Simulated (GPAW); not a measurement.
**ZnCu: what the settings do to the optical spectrum**

How far do the settings move the optical read-outs of ZnCu?

Method: DFT, RPBE, plane-wave PAW (GPAW data sets), scalar-relativistic, RPA, optical limit, in GPAW 26.7.0.

**1. The structure**

Symmetry: Pm-3m, No. 221, cubic system. Conventional cell: a = 2.945 Å, b = 2.945 Å, c = 2.945 Å, α = 90.00°, β = 90.00°, γ = 90.00°. Zn has 8 Cu at 2.55 Å nearest. Nearest to Cu lie 8 Zn at 2.55 Å. Farther neighbours are not listed.

As a file:

```cif
data_structure
_symmetry_space_group_name_H-M 'Pm-3m'
_symmetry_Int_Tables_number 221
_cell_length_a 2.9450
_cell_length_b 2.9450
_cell_length_c 2.9450
_cell_angle_alpha 90.000
_cell_angle_beta 90.000
_cell_angle_gamma 90.000
_cell_volume 25.54
loop_
_atom_site_label
_atom_site_type_symbol
_atom_site_symmetry_multiplicity
_atom_site_Wyckoff_symbol
_atom_site_fract_x
_atom_site_fract_y
_atom_site_fract_z
_atom_site_occupancy
Zn1 Zn 1 b 0.50000 0.50000 0.50000 1
Cu1 Cu 1 a 0.00000 0.00000 0.00000 1
```

**2. Ground state**

The self-consistent density comes first; it also tells whether there is a gap, which decides the occupations and the need for a Drude term.

This step: DFT, RPBE, plane-wave PAW (GPAW data sets), scalar-relativistic, ground state (GPAW 26.7.0).

File gs.py:

```python
from ase import Atoms
from ase.dft.bandgap import bandgap
from gpaw import GPAW, PW, FermiDirac

atoms = Atoms(['Zn', 'Cu'],
              cell=[[2.945000000000, 0.000000000000, 0.000000000000],
                    [0.000000000000, 2.945000000000, 0.000000000000],
                    [0.000000000000, 0.000000000000, 2.945000000000]],
              scaled_positions=[[0.500000000000, 0.500000000000, 0.500000000000],
                                [0.000000000000, 0.000000000000, 0.000000000000]],
              pbc=[True, True, True])
atoms.calc = GPAW(mode=PW(450), xc='RPBE', kpts={'size': (8, 8, 8), 'gamma': True},
                  occupations=FermiDirac(0.05), maxiter=150, txt='gs.txt')
print('energy (eV)', atoms.get_potential_energy())
print('Fermi level (eV)', atoms.calc.get_fermi_level())
print('valence electrons', atoms.calc.get_number_of_electrons())
print('gap (eV)', bandgap(atoms.calc, output=None)[0])
print('direct gap (eV)', bandgap(atoms.calc, direct=True, output=None)[0])
atoms.calc.write('gs.gpw')
```

On the command line:

```
OMP_NUM_THREADS=1 python gs.py
```

Numbers of over 12 decimals in the logs are rounded to 6 here.

The program printed:

```text
__  _  _
 | _ |_)|_||  |
 |__||  | ||/\| - 26.7.0

Versions:
  Python: 3.12.14
  ASE:    3.29.0
  Numpy:  2.5.5
  Scipy:  1.18.1
  Libxc:  7.0.0

Input parameters:
  mode=PW(ecut=450.000000),
  kpts=MonkhorstPack(size=(8, 8, 8), gamma=True),
  maxiter=150,
  occupations=Occupations(name='fermi-dirac', width=0.05, fixmagmom=False),
  xc=XC(name='RPBE')

Diagonalizing LCAO Hamiltonian
Converting LCAO to pw mode
[...]
| band index |      eig [eV] | occ [0-2] |
|          0 |        -2.311 |     2.000 |
|        ... |               |           |
|          3 |         0.889 |     2.000 |
|          4 |         0.889 |     2.000 |
[...]
|         16 |        20.410 |     0.000 |
|         17 |        32.729 |     0.000 |

No gap
No difference between direct/indirect transitions

--- standard output ---
energy (eV) -4.094913
Fermi level (eV) 7.785965
valence electrons 23.0
gap (eV) 0.0
direct gap (eV) 0.0
[key lines of the parts left out:]
Converged in 11 steps
Free energy:      -4.097408
dipole moment: (-6.394161, -6.394161, -6.394161)  # |e|*Ang
```

It took 7.2 s on 1 thread of Arm Neoverse V2, shared host; peak memory 0.13 GiB.

Numbers from this step:

- energy: -4.095 eV
- Fermi energy: 7.786 eV
- electrons: 23

There are states at the Fermi level within the smearing, so the occupations stay smeared and the carriers get a Drude term.

**3. Bands for the response**

At the fixed density, many empty bands are solved on the mesh of the response, since the spectrum sums over them.

This step: DFT, RPBE, plane-wave PAW (GPAW data sets), scalar-relativistic, bands at fixed density (GPAW 26.7.0).

File nscf.py:

```python
from ase.dft.bandgap import bandgap
from gpaw import GPAW, FermiDirac

calc = GPAW('gs.gpw').fixed_density(kpts={'size': (14, 14, 14), 'gamma': True}, nbands=33, convergence={'bands': 27},
                                    occupations=FermiDirac(0.05), txt='nscf.txt')
print('gap (eV)', bandgap(calc, output=None)[0])
print('direct gap (eV)', bandgap(calc, direct=True, output=None)[0])
print('top band over the Fermi level (eV)', min(calc.get_eigenvalues(kpt=k)[26] for k in range(len(calc.get_ibz_k_points()))) - calc.get_fermi_level())
calc.write('full.gpw', mode='all')
```

On the command line:

```
OMP_NUM_THREADS=1 python nscf.py
```

The program printed:

```text
Diagonalizing LCAO Hamiltonian
Converting LCAO to pw mode
convergence criteria:
- Maximum integral of absolute [eigenst]ate change: 4e-08 eV^2 / valence electron
maximum number of iterations: 150

SCF iterations
|iter     |      energy | eigst |  dens |
|iter:   1||             | +2.70 |       |
|iter:   2||             | +1.26 |       |
|iter:   3||             | +0.17 |       |
[...]
|iter:  10||             | -6.75 |       |
|iter:  11||             | -7.27 |       |
|iter:  12||             | -7.79c|       |
SCF steps: 12
  __  _  _
 | _ |_)|_||  |
 |__||  | ||/\| - 26.7.0

Versions:
  Python: 3.12.14
  ASE:    3.29.0
  Numpy:  2.5.5
  Scipy:  1.18.1
  Libxc:  7.0.0

Input parameters:
  mode=PW(ecut=450.000000),
  convergence={'bands': 27},
  gpts=array([15, 15, 15]),
  kpts=MonkhorstPack(size=(14, 14, 14), gamma=True),
  maxiter=150,
  nbands=33,
  occupations=Occupations(name='fermi-dirac', width=0.05, fixmagmom=False),
  parallel={},
  xc=XC(name='RPBE')

--- standard output ---
gap (eV) 0.0
direct gap (eV) 0.0
top band over the Fermi level (eV) 26.731505
```

It took 37 s on 1 thread; peak memory 0.18 GiB.

**4. Dielectric function, RPA**

Local fields let the induced charge screen the field inside the cell, which as a rule lowers ε, most along directions where the density is uneven.

This step: DFT, RPBE, plane-wave PAW (GPAW data sets), scalar-relativistic, RPA, optical limit (GPAW 26.7.0).

File df.py:

```python
from gpaw.response.df import DielectricFunction

df = DielectricFunction('full.gpw', frequencies={'type': 'nonlinear', 'domega0': 0.03, 'omega2': 8},
                        ecut=50,
                        eta=0.2,
                        nbands=27,
                        rate=0.1,
                        txt='df.txt')
for direction in ['x']:
    df.get_dielectric_function(xc='RPA', direction=direction, filename=f'df_{direction}.csv')
```

On the command line:

```
OMP_NUM_THREADS=1 python df.py
```

The program printed:

```text
Using integrator: PointIntegrator
NonLinearFrequencyDescriptor(from 0.000 to 50.231 eV, 466 points)
Nonperiodic BCs:  [False False False]
Using integrator: PointIntegrator
NonLinearFrequencyDescriptor(from 0.000 to 50.231 eV, 466 points)
Nonperiodic BCs:  [False False False]
Using integrator: PointIntegrator

Calculating chi0 body with:
    Ground state adapter containing:
    Number of spins: 1
    Number of kpoints: 2744
    Number of irreducible kpoints: 120
    Number of completely occupied states: 10
    Number of partially occupied states: 12

[...]
Integral kind: spectral function wings

Calculating drude chi0 with:
    Number of frequency points:466
    Plasma frequency decay rate: 0.1 eV

    Ground state adapter containing:
    Number of spins: 1
    Number of kpoints: 2744
    Number of irreducible kpoints: 120
    Number of completely occupied states: 10
    Number of partially occupied states: 12

Symmetries of q_c:
    Direct symmetries (Uq -> q): 48
    Indirect symmetries (TUq -> q): 0
In total 48 allowed symmetries.

120 groups of equivalent kpoints. 95.626822% reduction.

Integral kind: intraband
Plasma frequency:
[[7.82+0.j 0.  +0.j 0.  +0.j]
 [0.  +0.j 7.82+0.j 0.  +0.j]
 [0.  +0.j 0.  +0.j 7.82+0.j]]
```

The job ended after 6.8 s (1 thread; peak memory 0.24 GiB).

Sum at mesh points, not converged in k. The Im ε, E ∥ x by photon energy; read off at these points:

photon energy (eV), Im ε, E ∥ x and a bar:
```
     0.50        112 ##############################
     1.00         15 ####
     1.50          5 #
     2.00          3 #
     2.50          7 ##
     2.74         10 ##
     3.00          9 ##
     3.43         12 ###
     3.50         12 ###
     4.00          8 ##
     4.50          5 #
     5.00          5 #
     5.50          5 #
     6.00          3 #
     6.50          3 #
     7.00          3 #
     7.50          3 #
     8.00          2 
     8.50          2 
     9.00          2 
     9.50          2 
    10.00          1 
    10.50          1 
    11.00          1 
    11.50          1 
    12.00          1 
    12.50          1 
    13.00          1 
    13.50          1 
    14.00          1 
    14.50          1 
    15.00          1 
    15.50          1 
    16.00          1 
    16.50          1 
    17.00          1 
    17.50          1 
    18.00          1 
    18.50          1 
    19.00          1 
    19.50          1
```

The Im ε, E ∥ x has a distinct peak at 3.43 eV. 

**5. ALDA kernel**

The adiabatic LDA kernel adds short-range exchange and correlation to the response; in crystals it binds no excitons.

This step: DFT, RPBE, plane-wave PAW (GPAW data sets), scalar-relativistic, linear-response TDDFT with the ALDA kernel, optical limit (GPAW 26.7.0).

Changes to df.py since step 4:

```diff
@@ -9,2 +9,2 @@
 for direction in ['x']:
-    df.get_dielectric_function(xc='RPA', direction=direction, filename=f'df_{direction}.csv')
+    df.get_dielectric_function(xc='ALDA', direction=direction, filename=f'df_{direction}.csv')
```

On the command line:

```
OMP_NUM_THREADS=1 python df.py
```

The program printed:

```text
Using integrator: PointIntegrator
NonLinearFrequencyDescriptor(from 0.000 to 50.231 eV, 466 points)
Nonperiodic BCs:  [False False False]
Using integrator: PointIntegrator
NonLinearFrequencyDescriptor(from 0.000 to 50.231 eV, 466 points)
Nonperiodic BCs:  [False False False]
Using integrator: PointIntegrator

Calculating chi0 body with:
    Ground state adapter containing:
    Number of spins: 1
    Number of kpoints: 2744
    Number of irreducible kpoints: 120
    Number of completely occupied states: 10
    Number of partially occupied states: 12

[...]
Integral kind: spectral function wings

Calculating drude chi0 with:
    Number of frequency points:466
    Plasma frequency decay rate: 0.1 eV

    Ground state adapter containing:
    Number of spins: 1
    Number of kpoints: 2744
    Number of irreducible kpoints: 120
    Number of completely occupied states: 10
    Number of partially occupied states: 12

Symmetries of q_c:
    Direct symmetries (Uq -> q): 48
    Indirect symmetries (TUq -> q): 0
In total 48 allowed symmetries.

120 groups of equivalent kpoints. 95.626822% reduction.

Integral kind: intraband
Plasma frequency:
[[7.82+0.j 0.  +0.j 0.  +0.j]
 [0.  +0.j 7.82+0.j 0.  +0.j]
 [0.  +0.j 0.  +0.j 7.82+0.j]]
```

The job ended after 7.3 s (1 thread; peak memory 0.37 GiB).

The runs together. The Im ε by photon energy; read off at these points:

```csv
photon energy (eV),base run,ALDA kernel
1.0,15.4,15.4
2.0,3.23,3.24
2.7,9.52,9.57
3.0,8.91,8.96
3.4,11.7,11.7
4.0,8.18,8.16
5.0,5.10,5.10
6.0,3.42,3.40
7.0,3.25,3.24
8.0,2.21,2.20
9.0,1.96,1.95
10.0,1.44,1.43
11.0,1.31,1.31
12.0,1.05,1.05
13.0,0.882,0.885
14.0,0.777,0.778
15.0,0.690,0.698
16.0,0.681,0.686
17.0,0.630,0.638
18.0,0.601,0.608
19.0,0.557,0.564
```

The Im ε (base run) has a distinct peak at 3.43 eV. 

**6. Fewer bands**

The geometry of step 4 again, with the band count changed.

How many empty bands does the window need?

This step: DFT, RPBE, plane-wave PAW (GPAW data sets), scalar-relativistic, RPA, optical limit (GPAW 26.7.0).

File df.py:

```python
from gpaw.response.df import DielectricFunction

df = DielectricFunction('full.gpw', frequencies={'type': 'nonlinear', 'domega0': 0.03, 'omega2': 8},
                        ecut=50,
                        eta=0.2,
                        nbands=17,
                        rate=0.1,
                        txt='df.txt')
for direction in ['x']:
    df.get_dielectric_function(xc='RPA', direction=direction, filename=f'df_{direction}.csv')
```

On the command line:

```
OMP_NUM_THREADS=1 python df.py
```

The program printed:

```text
Using integrator: PointIntegrator
NonLinearFrequencyDescriptor(from 0.000 to 28.002 eV, 382 points)
Nonperiodic BCs:  [False False False]
Using integrator: PointIntegrator
NonLinearFrequencyDescriptor(from 0.000 to 28.002 eV, 382 points)
Nonperiodic BCs:  [False False False]
Using integrator: PointIntegrator

Calculating chi0 body with:
    Ground state adapter containing:
    Number of spins: 1
    Number of kpoints: 2744
    Number of irreducible kpoints: 120
    Number of completely occupied states: 10
    Number of partially occupied states: 12

[...]
Integral kind: spectral function wings

Calculating drude chi0 with:
    Number of frequency points:382
    Plasma frequency decay rate: 0.1 eV

    Ground state adapter containing:
    Number of spins: 1
    Number of kpoints: 2744
    Number of irreducible kpoints: 120
    Number of completely occupied states: 10
    Number of partially occupied states: 12

Symmetries of q_c:
    Direct symmetries (Uq -> q): 48
    Indirect symmetries (TUq -> q): 0
In total 48 allowed symmetries.

120 groups of equivalent kpoints. 95.626822% reduction.

Integral kind: intraband
Plasma frequency:
[[7.82+0.j 0.  +0.j 0.  +0.j]
 [0.  +0.j 7.82+0.j 0.  +0.j]
 [0.  +0.j 0.  +0.j 7.82+0.j]]
```

The job ended after 5 s (1 thread; peak memory 0.24 GiB).

The runs together. The Im ε by photon energy; read off at these points:

```csv
photon energy (eV),base run,fewer bands
0.50,112,112
1.00,15.4,15.4
1.50,5.07,5.07
2.00,3.23,3.23
2.50,7.25,7.23
2.74,9.55,9.52
3.00,8.91,8.88
3.43,11.7,11.7
3.50,11.6,11.6
4.00,8.18,8.15
4.50,5.07,5.05
5.00,5.10,5.07
5.50,4.52,4.50
6.00,3.42,3.41
6.50,3.17,3.17
7.00,3.25,3.24
7.50,2.73,2.72
8.00,2.21,2.20
8.50,1.95,1.95
9.00,1.96,1.95
9.50,1.75,1.74
10.00,1.44,1.43
10.50,1.31,1.31
11.00,1.31,1.31
11.50,1.14,1.13
12.00,1.05,1.04
12.50,0.924,0.910
13.00,0.882,0.871
13.50,0.804,-
14.00,0.777,-
14.50,0.770,-
15.00,0.690,-
15.50,0.668,-
16.00,0.681,-
16.50,0.679,-
17.00,0.630,-
17.50,0.610,-
18.00,0.601,-
18.50,0.614,-
19.00,0.557,-
19.50,0.515,-
```

The Im ε (base run) has a distinct peak at 3.43 eV. 

**7. Summary of results**

The carriers' damping of 0.1 eV is typed, not computed; it shapes the response at the lowest energies. In this version of GPAW the matrix elements of the optical limit are incomplete, which can lower ε − 1 by up to a tenth where first-row anions or d states rule, and shift it by more in d metals. GPAW's carrier term has the form −ωp²/(ω + i·rate)², which damps like twice the rate and fails at low energy, so the curves leave the lowest energies out. In the base run the sum runs over mesh points 0.15 Å⁻¹ apart with no interpolation, so peaks are partly noise of the mesh, and the Drude plasma energy, a sum over the Fermi surface, isn't converged.

[Machine, clock and banner lines and Python warnings are left out of the logs.]

[Logs are printed without paths, hosts, clocks, repeated set-up lines and the standing remarks that a program may print on its own settings, such as how far it seeks lower states.]

[Hosts, paths, dates, database ids (printed as entryN), source tags and the programs' standing remarks are cut or masked in the printed files.]
